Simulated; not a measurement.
# The self-interstitial Li_i (7-fold void) in Li3VO4 (Pmn2_1) at charge −1, part 2 of 2

Wanted: the geometry of Li_i (7-fold void) at charge −1 in Li3VO4 (Pmn2_1), and the states that it brings. We take a cell of 64 host atoms with 1 Li put in.

Plane-wave PAW DFT, PBEsol; relaxation and single points of a defect supercell at fixed charge in a uniform background.

So far: The structure; Geometry, PBEsol.

**3. Levels and charges at this geometry**

Level of this step: plane-wave PAW DFT, PBEsol; single point of a charged defect supercell on the structure relaxed with PBEsol.

Defect states can disperse in a cell of this size, so the energy is taken again at a 2×2×2 shifted mesh, on the relaxed structure. This run also reports how far each state near the gap is spread, and the spin density at the nuclei.

The sampling is now a 2×2×2 shifted mesh.

File qm1_M2.point/input.yaml:

```yaml
crystal:
  checkpoint: "../qm1_M2.relax.run"
  host: checkpoint
total_charge: -1
basis:
  ecutwfc: 420
  xc_grid: 2
hamiltonian:
  xc: pbesol
kpoints:
  mp_grid: { grid: [2, 2, 2], shift: [0.5, 0.5, 0.5] }
magnetization:
  spin_polarized: true
  initial_magnetization: 2
  spin_locking: { lock_magnetization: hard }
scf:
  occupations: { method: fermi_dirac, width: 0.01 }
  max_iter: 80
output:
  forces: true
  eigenvalues: true
  charged_corrections:
    epsilon: [3.25, 3.13, 3.33]
    static_epsilon: [6.65, 6.29, 7.7]
    defect_position: [0.655866, 0.388351, 0.267515]
  eigenstates: { localisation: true }
  populations: true
  efg: {}
  band_densities: [{ bands: [v1, v1] }, { bands: [c1, c1] }]
  write_density: true
  write_potential: true
  volumetric_format: npy
checkpoint:
  read: "../qm1_M2.relax.run"
  write: "../qm1_M2.point.run"
  compress: false
  write_wavefunctions: false
  write_every: 100000
```

Launch:

```
$ dft run input.yaml --threads 4 --pin off --max-ram 7536MiB --backend cpu --events-out ev --progress --plain --runs-dir out
```

Numbers of over 12 decimals in the logs are rounded to 6 here.

The program printed:

```text
[...]
crystal.checkpoint: the structure is that of <dir>, a `relax` run, at its step 7: its result, under pbesol at a charge of -1 e; 65 atoms read, 0 with a starting moment; crystal.structure_sha256 for this input is
[...]
Crystal: 65 atoms, lattice volume = 670.475 Å³
Basis set: ecut = 420 eV, 13091 PW (Γ), exchange–correlation on 144×144×144 points (8 copies of the dense FFT grid, shifted against one another)
Bands: 252, of which v1, the nominal top of the filled ones, is band 186 counted from 1 (185 counted from 0)
Symmetry: 1 space group operations
[...]
k-points: 4 of 8 (time reversal used)
[...]
Stability of the state it starts from, as read at its close in the collinear treatment: not read negative (Ritz values of 1 − χ₀K, real part plus size of imaginary part, from 0.35 to 0.37, by its mixing steps under no symmetry); [...]
Starting moments: Σ|m| = 2 μB on 65 of 65 sites; this step starts from the density that it was given
[...]
iter 1 solved again at ethr=1.55e-5 eV; its pass at ethr=3.10e-3 eV (dr2=5.78e-2 eV) is discarded
SCF iter   1: F=—  HF=-46168.622818 eV  |F-HF|=—  |Δ(HF+E_count)|=         —  Δρ=2.28e-3 (↑2.28e-3 ↓1.08e-4)  dr2=5.65e-2  dr2_m=7.99e-3  M=2.000 μB ∫|m|=2.222 μB  β_m=0.30  ethr=1.55e-5  ⟨swp⟩=4.5  Hψ=11081  notcnv=0
[...]
spin=Collinear: Kerker preconditioning applied to the charge; magnetization (m = ρ↑ − ρ↓) channel mixes plain (no charge-response kernel on spin).
SCF iter   2: F=—  HF=-46168.635145 eV  |F-HF|=—  |Δ(HF+E_count)|=   1.23e-2  Δρ=7.72e-3 (↑7.72e-3 ↓5.68e-4)  dr2=7.94e-1  dr2_m=8.26e-2  M=2.000 μB ∫|m|=2.275 μB  β_m=0.11  ethr=1.52e-5  ⟨swp⟩=2.9  Hψ=2818  notcnv=0  recentre
[...]
SCF iter  36: F=-46168.622051 eV  HF=-46168.622051 eV  |F-HF|=7.17e-9  |Δ(HF+E_count)|=  7.28e-11  Δρ=7.56e-7 (↑7.56e-7 ↓2.15e-7)  dr2=9.56e-9  dr2_m=9.00e-10  M=2.000 μB ∫|m|=2.222 μB  ethr=6.73e-12  ⟨swp⟩=5.0  Hψ=7318  notcnv=0
SCF 1 converged in 36 iterations: F = -46168.622051 eV  dr2 = 9.56e-9
[...]
SCF converged after 36 iterations
[...]
Magnetization: 2.0000 μB (187.0000 up, 185.0000 down)
Absolute magnetization: 2.2319 μB (∫|ρ↑−ρ↓|, with the PAW one-centre terms)
[...]
Per-site moments (μB) at R_I (Å): [(0.000780353, 0.791037), (0.000501862, 0.799364), (0.000455014, 0.790530), [... 62 left out ...]
Free energy (F): -46168.622051 eV
[...]
Internal energy: -46168.604819 eV  (E = F + TS)
E sigma→0 (E₀):  -46168.613435 eV
Entropy (-TS):   -0.017233 eV (-0.265 meV/atom)
Fermi energy:    7.258470 (↑ 7.258470, ↓ 5.334547) eV
[...]
--- Forces (eV/Å), atoms counted from 1 ---
  atom   1  Li     0.00603162     0.00064102    -0.00169668
  atom   2  Li    -0.00055231     0.00121616    -0.00247013
  [... 1 atom left out ...]
  atom   4  Li    -0.00023291     0.00254921    -0.00093658
  [... 4 atoms left out ...]
  atom   9  Li     0.00826227    -0.00036695    -0.00585869
  [... 5 atoms left out ...]
  atom  15  Li     0.00243272     0.00722525     0.00027364
  [... 7 atoms left out ...]
  atom  23  Li     0.00082580    -0.00462512     0.00059022
  [... 4 atoms left out ...]
  atom  28  V     -0.01398992    -0.00784247    -0.11620917
  [... 8 atoms left out ...]
  atom  37  O      0.00074926    -0.02006895     0.04338467
  [... 9 atoms left out ...]
  atom  47  O      0.01751937    -0.00280054     0.01828117
  [... 3 atoms left out ...]
  atom  51  O     -0.01752922    -0.00674478     0.02008192
  [... 8 atoms left out ...]
  atom  60  O     -0.00232431    -0.00731323     0.00059732
  [... 4 atoms left out ...]
  atom  65  Li     0.00130096     0.00274568    -0.01226450
  max |Σ_I F_I| component: 6.98e-6 eV/Å
--- PAW observables at the nuclei: V_zz in 10²¹ V/m², potentials from the cell's mean, atoms counted from 1 ---
  [... 6 lines on atoms farther from the defect left out ...]
  atom   4  Li V_zz =    +0.126258   η = 0.6593   by run symmetry: allowed
            electrostatic potential = -167.707011 V   contact ρ = 93.121603 e/Å³   contact ρ_s (e/Å³): all electrons +0.006815, valence +0.006791
  [... 8 lines on atoms farther from the defect left out ...]
  atom   9  Li V_zz =    -0.060845   η = 0.3965   by run symmetry: allowed
[...]
atom  15  Li V_zz =    +0.126462   η = 0.7197   by run symmetry: allowed
[...]
atom  23  Li V_zz =    -0.164907   η = 0.5547   by run symmetry: allowed
[...]
atom  28  V  V_zz =    -4.205242   η = 0.3638   by run symmetry: allowed
[...]
atom  37  O  V_zz =    +2.205570   η = 0.6128   by run symmetry: allowed
[...]
atom  47  O  V_zz =    +1.864913   η = 0.1572   by run symmetry: allowed
[...]
atom  51  O  V_zz =    +1.855893   η = 0.1773   by run symmetry: allowed
[...]
atom  60  O  V_zz =    +1.894929   η = 0.2268   by run symmetry: allowed
[...]
atom  65  Li V_zz =    +0.217544   η = 0.3160   by run symmetry: allowed
[...]
F Makov-Payne    = n/a  (the rows are of the electrons' constant alone; dft place-levels tells what screens the charge)
[...]
--- Band table (eV; the first three rows and the last of 8) ---
[...]
[... further k-points left out ...]
--- Löwdin populations: 65 sites ---
  site symbol       q [e]    m [muB]
     0     Li      2.2677     0.0020
     1     Li      2.2670     0.0011
  [... 1 atom left out ...]
     3     Li      2.2637     0.0020
  [... 4 atoms left out ...]
     8     Li      2.2667     0.0026
  [... 5 atoms left out ...]
    14     Li      2.2632     0.0016
  [... 7 atoms left out ...]
    22     Li      2.2665     0.0005
  [... 4 atoms left out ...]
    27      V     11.7376     0.4512
  [... 8 atoms left out ...]
    36      O      6.9135     0.0048
  [... 9 atoms left out ...]
    46      O      6.9154    -0.0006
  [... 3 atoms left out ...]
    50      O      6.9154    -0.0006
  [... 8 atoms left out ...]
    59      O      6.8956     0.0016
  [... 4 atoms left out ...]
    64     Li      2.2722     0.0013
  spilling = 0.006539 (of n_electrons = 372.000000)
--- Band densities, each state counted as filled ---
  window                                       electrons  max residual (eV)  cut levels
  bands: [v1, v1]                    1.000000 + 1.000000             1.8e-5           0
  bands: [c1, c1]                    1.000000 + 1.000000             2.5e-5           0
```

Wall time 4.4 min (4 threads of Arm Neoverse V1, shared host); peak memory 3.7 GiB.

The column dr2 measures how far the density is from self-consistency, as an energy; F and HF (Harris–Foulkes) agree once it is small.

Under PBEsol at a 2×2×2 shifted mesh the largest force component on this structure is 0.12 eV/Å, so it isn't at rest in these settings.

States next to the filling edge at the first k-point, on the run's own zero (eigenstates.tsv). The participation number counts the atoms that a state is spread over, of 65; bands count from 0.

```
spin  band  energy (eV)  occupation  participation  largest share on  share
down   179        3.112        1.00           24.6               O39   0.09
down   180        3.120        1.00           23.9               O48   0.08
down   181        3.136        1.00           24.0               O34   0.07
down   182        3.159        1.00           21.4               O52   0.09
down   183        3.171        1.00           22.1               O36   0.09
down   184        3.212        1.00           12.8               O43   0.15
down   185        7.443        0.00            5.4               V27   0.38
down   186        7.461        0.00            7.9               V30   0.24
down   187        7.477        0.00            4.9               V25   0.41
down   188        7.512        0.00            6.7               V25   0.31
down   189        7.514        0.00            4.9               V29   0.36
  up   181        3.130        1.00           24.5               O34   0.06
  up   182        3.152        1.00           20.4               O52   0.09
  up   183        3.160        1.00           22.0               O43   0.10
  up   184        3.201        1.00           13.9               O37   0.14
  up   185        7.233        0.93           11.8               V26   0.16
  up   186        7.246        0.78            8.5               V28   0.28
  up   187        7.285        0.07           10.8               V27   0.16
  up   188        7.295        0.03           11.5               V26   0.16
  up   189        7.325        0.00           13.6               V32   0.14
  up   190        7.344        0.00           10.2               V27   0.19
  up   191        7.354        0.00           10.7               V25   0.23
```

Löwdin populations of the atoms near the centre, and their excess over far atoms of the same element, which can also hold differences between inequivalent host sites (the log counts sites from 0):

```
atom  distance from the centre (Å)  electrons  excess
Li65                          0.18      2.272   0.005
 O37                          1.88      6.913   0.075
 O51                          1.96      6.915   0.077
 O47                          1.96      6.915   0.077
 O60                          2.28      6.896   0.057
Li15                          2.29      2.263  -0.004
 Li4                          2.29      2.264  -0.003
 V28                          2.35     11.738   0.036
```

The largest moments in the atoms' spheres: V28 0.34, V31 0.23, V32 0.23, V26 0.20, V29 0.11, V30 0.10 μB.

Contact couplings A = (2/3) μ0 ge μB gN μN ρs / (2S h), for each element's most abundant magnetic isotope:

```
atom  isotope  distance from the centre (Å)  contact spin density (e/Å³)  A (MHz)
 V28      51V                          2.35                       -0.327    -28.6
 V31      51V                          3.72                       -0.250    -21.8
 V32      51V                          3.73                       -0.248    -21.6
 V26      51V                          3.56                       -0.213    -18.6
 V29      51V                          5.06                       -0.112     -9.8
 V30      51V                          5.06                       -0.109     -9.5
 V27      51V                          5.19                       -0.107     -9.4
 V25      51V                          4.31                       -0.103     -9.0
Li24      7Li                          5.29                       0.0126      1.6
Li17      7Li                          4.79                      0.00998      1.3
```

Spin density in the bc plane at fractional x = 0.656, through the centre, with atoms of Li and V and O within 0.45 Å of it.

Values in e/Å³, 13 rows by 16 columns, each cell a mean:
```
 0.00  0.00  0.00  0.00  0.00  0.00  0.00  0.00  0.00  0.00  0.00  0.00  0.00  0.00  0.00  0.00
 0.00  0.00  0.00  0.00  0.00  0.00  0.00  0.00  0.00  0.00  0.00  0.00  0.00  0.00  0.00  0.00
 0.00  0.00  0.00  0.00  0.00  0.00  0.00  0.00  0.00  0.00  0.00  0.00  0.00  0.00  0.00  0.00
 0.00  0.00  0.00  0.00  0.00  0.00  0.01  0.09  0.07  0.01  0.00  0.00  0.00  0.00  0.00  0.00
 0.02  0.01  0.00  0.00  0.00  0.00  0.01  0.20  0.24  0.02  0.00  0.00  0.00  0.00  0.00  0.00
 0.02  0.00  0.00  0.00  0.00  0.00  0.01  0.02  0.04  0.01  0.00  0.00  0.00  0.00  0.00  0.00
 0.00  0.00  0.00  0.00  0.00  0.00  0.00  0.00  0.00  0.00  0.00  0.00  0.00  0.00  0.00  0.00
 0.00  0.00  0.00  0.00  0.00  0.00  0.00  0.00  0.00  0.00  0.00  0.00  0.00  0.00  0.00  0.00
 0.00  0.00  0.00  0.00  0.00  0.00  0.00  0.00  0.00  0.00  0.00  0.00  0.00  0.00  0.00  0.00
 0.02  0.01  0.00  0.00  0.00  0.00  0.00  0.00  0.00  0.00  0.00  0.00  0.00  0.00  0.00  0.02
 0.25  0.03 -0.01  0.00  0.00  0.00  0.00  0.00  0.02  0.02  0.00  0.00  0.00  0.00  0.01  0.18
 0.13  0.04  0.00  0.00  0.00  0.00  0.00  0.00  0.21  0.12  0.01  0.00  0.00  0.00  0.00  0.06
 0.00  0.00  0.00  0.00  0.00  0.00  0.00  0.00  0.02  0.01  0.00  0.00  0.00  0.00  0.00 -0.01
```
Columns run along b (9.6 Å), rows up along c (9.6 Å). Atoms in or near the plane, at fractional coordinates: Li at (0.24, 0.44), Li at (0.76, 0.91), V at (0.01, 0.17), V at (0.50, 0.66), O at (0.17, 0.77), O at (0.94, 0.55), O at (0.44, 0.47), O at (0.95, 0.98), O at (0.18, 0.21), O at (0.67, 0.70), Li at (0.38, 0.28).

Valence density in the bc plane at fractional x = 0.656, through the centre, with atoms of Li and V and O within 0.45 Å of it. It is the smooth field of the valence electrons, not physical close to the nuclei.

Ten steps, logarithmic in the rise over the least value, from '_' (0 e/Å³) to '@' (13 e/Å³), each cell a mean:
```
**--..__________..--==++==::..__........--::..--**%%%%
--..____________..::::::....________..++%%**::::++****
..____________::--::..______________..**%%++....::::::
____..::::::..--==..________________..::--..__________
__..--==++--::....____....______..::--::::____________
..--++****==::..____....::::::::--++**++--..__________
::--++****==..______..::++##**==++##%%##==..__________
==++++====::..______..==%%@@@@**++##%%**==..______..::
**##++--::..________..++%%@@%%++==++++==::____....::==
****++::..__________..==**##**--::::::..____..::====++
====::....________..::==++==--..____________::==****++
::..............__::==####**--..__________..--++****==
..____....==**==..--++%%%%**--..__________..::==++==--
________::**%%**..::++####++::..__________....::::::..
________..==++--....--==--::..__________..----..______
________........__..--::....__....::::..::==--________
..__..::--==--::::++##**..__..::--====--....______....
----::==**##**--::**%%++......--++**++--..______..::::
##**==++%%%%##==::--==::....::==++**++--..____..::==**
@@%%++++####++--..____....::==++++==--..______..::**@@
@@##==--====--..____....::++####++--..__________::**@@
**==::........____..--====++####++::..__________::==**
==--..__________..--++**++++++++::....________..--++++
**--..__________..==****++--::........______..::++##%%
```
Columns run along b (9.6 Å), rows up along c (9.6 Å). Atoms in or near the plane, at fractional coordinates: Li at (0.24, 0.44), Li at (0.76, 0.91), V at (0.01, 0.17), V at (0.50, 0.66), O at (0.17, 0.77), O at (0.94, 0.55), O at (0.44, 0.47), O at (0.95, 0.98), O at (0.18, 0.21), O at (0.67, 0.70), Li at (0.38, 0.28).

Electrostatic potential energy in the bc plane at fractional x = 0.656, through the centre, with atoms of Li and V and O within 0.45 Å of it. With pseudopotentials it is smooth inside the atoms' cores, unlike the true potential.

Ten even steps from '0' (-32 eV) to '9' (10 eV), each cell a mean:
```
399999999966899999976688200
899999988899999999741379634
999999865699999999731379999
999999854799999999866799999
999668877899999999999999999
995116999999866786348999999
874138999997311450007999998
323689999983121140028999986
102689999972121275589999984
112699999984112689999999863
446899999996457899999997224
888998789971028999999995016
999985348940018999999997579
999972037961169999998889999
999974368987899999997558999
999998888766899999986458999
889998897313799986788789999
567731387203799941489999986
114300178657888731599999851
213400499888864347899999621
214877999999731126999998611
247999999998621127999999742
689999999952442258999999853
399999999820477789999999400
```
Columns run along b (9.6 Å; values clipped at the 3rd and 97th percentile), rows up along c (9.6 Å). Atoms in or near the plane, at fractional coordinates: Li at (0.24, 0.44), Li at (0.76, 0.91), V at (0.01, 0.17), V at (0.50, 0.66), O at (0.17, 0.77), O at (0.94, 0.55), O at (0.44, 0.47), O at (0.95, 0.98), O at (0.18, 0.21), O at (0.67, 0.70), Li at (0.38, 0.28).

From the caveats of place-levels on the PBEsol run of this state at a 2×2×2 shifted mesh, each cut to its opening words:

- charge −1 (2 μB): it parts from the run at its places by a charge that spreads by about 4 Å along one vector (1.4 Å or more is wide), by its potential at epsilon [3.25, 3.13, [...]
- charge −1 (2 μB): a band-filling correction moves a carrier to the host's band edge, which changes its energy by -0.138 eV
- charge −1 (2 μB): 3 of its atoms bear a moment where their sites in the host bear none, a quarter or more of an element's: the host was run without spin, so run it with spin
- charge −1 (2 μB): its displacements don't fall off away from the defect: farther atoms stand 0.061 Å off the host's places

**4. Outcome**

```json
{
  "charge": "−1",
  "total moment": "2.00 μB, locked in the input",
  "energy gained in the first finished relaxation of this state as set up": "2.83 eV, from the start as set up",
  "largest displacement from the places given at the start": "0.30 Å",
  "neighbours of Li65": "O 1.88, O 1.88, O 2.03, O 2.20, Li 2.22, Li 2.27, Li 2.27 Å",
  "states at the filling edge": "filled in part",
  "largest moment in an atom's sphere": "0.34 μB on V28"
}
```

What this shows: At charge −1 the cell relaxes by 2.83 eV from its start (a figure that depends in part on that start) in its first finished relaxation; after the last one (PBEsol) atoms stand up to 0.30 Å from the places given at the start. place-levels (PBEsol) holds charge −1 at 2 μB (lowest) and 0 μB (0.13 eV over the lowest), and puts (0/−1) at 4.06 eV (with band filling) above the valence top, with a gap of 4.05 eV. The energy fell by 2.828 eV from the randomly displaced start; against the sites as typed, Li23 ends farthest off, by 0.30 Å, once the mean shift is taken out. Against a neutral run at the same places, place-levels reads the difference in charge as wide (3.95 Å where it is widest against the cell, wide from 1.42 Å); the carrier so read can be that of either run. Under PBEsol at a 2×2×2 shifted mesh, some levels at the filling edge are filled in part, under a smearing of 0.01 eV. Under PBEsol at a 2×2×2 shifted mesh, the place-levels run that reads this state adds a band-filling term of -0.14 eV, which it does where it finds carriers beyond a band edge of the host. Limits: PBEsol makes the gap too small and tends to spread out bound carriers; force components of up to 0.12 eV/Å remain in a run at the final settings.

[Logs are printed without paths, hosts, clocks, repeated set-up lines and the standing remarks that a program may print on its own settings, such as how far it seeks lower states.]

[Hosts, paths, dates, database ids (printed as entryN), source tags and the programs' standing remarks are cut or masked in the printed files.]

[A defect's name tells the site on which it was built; relaxed atoms can leave that site.]

[For some hosts the program warned that the k-mesh of the response run may be too coarse for force constants and the static dielectric constant; such warnings are not shown here.]
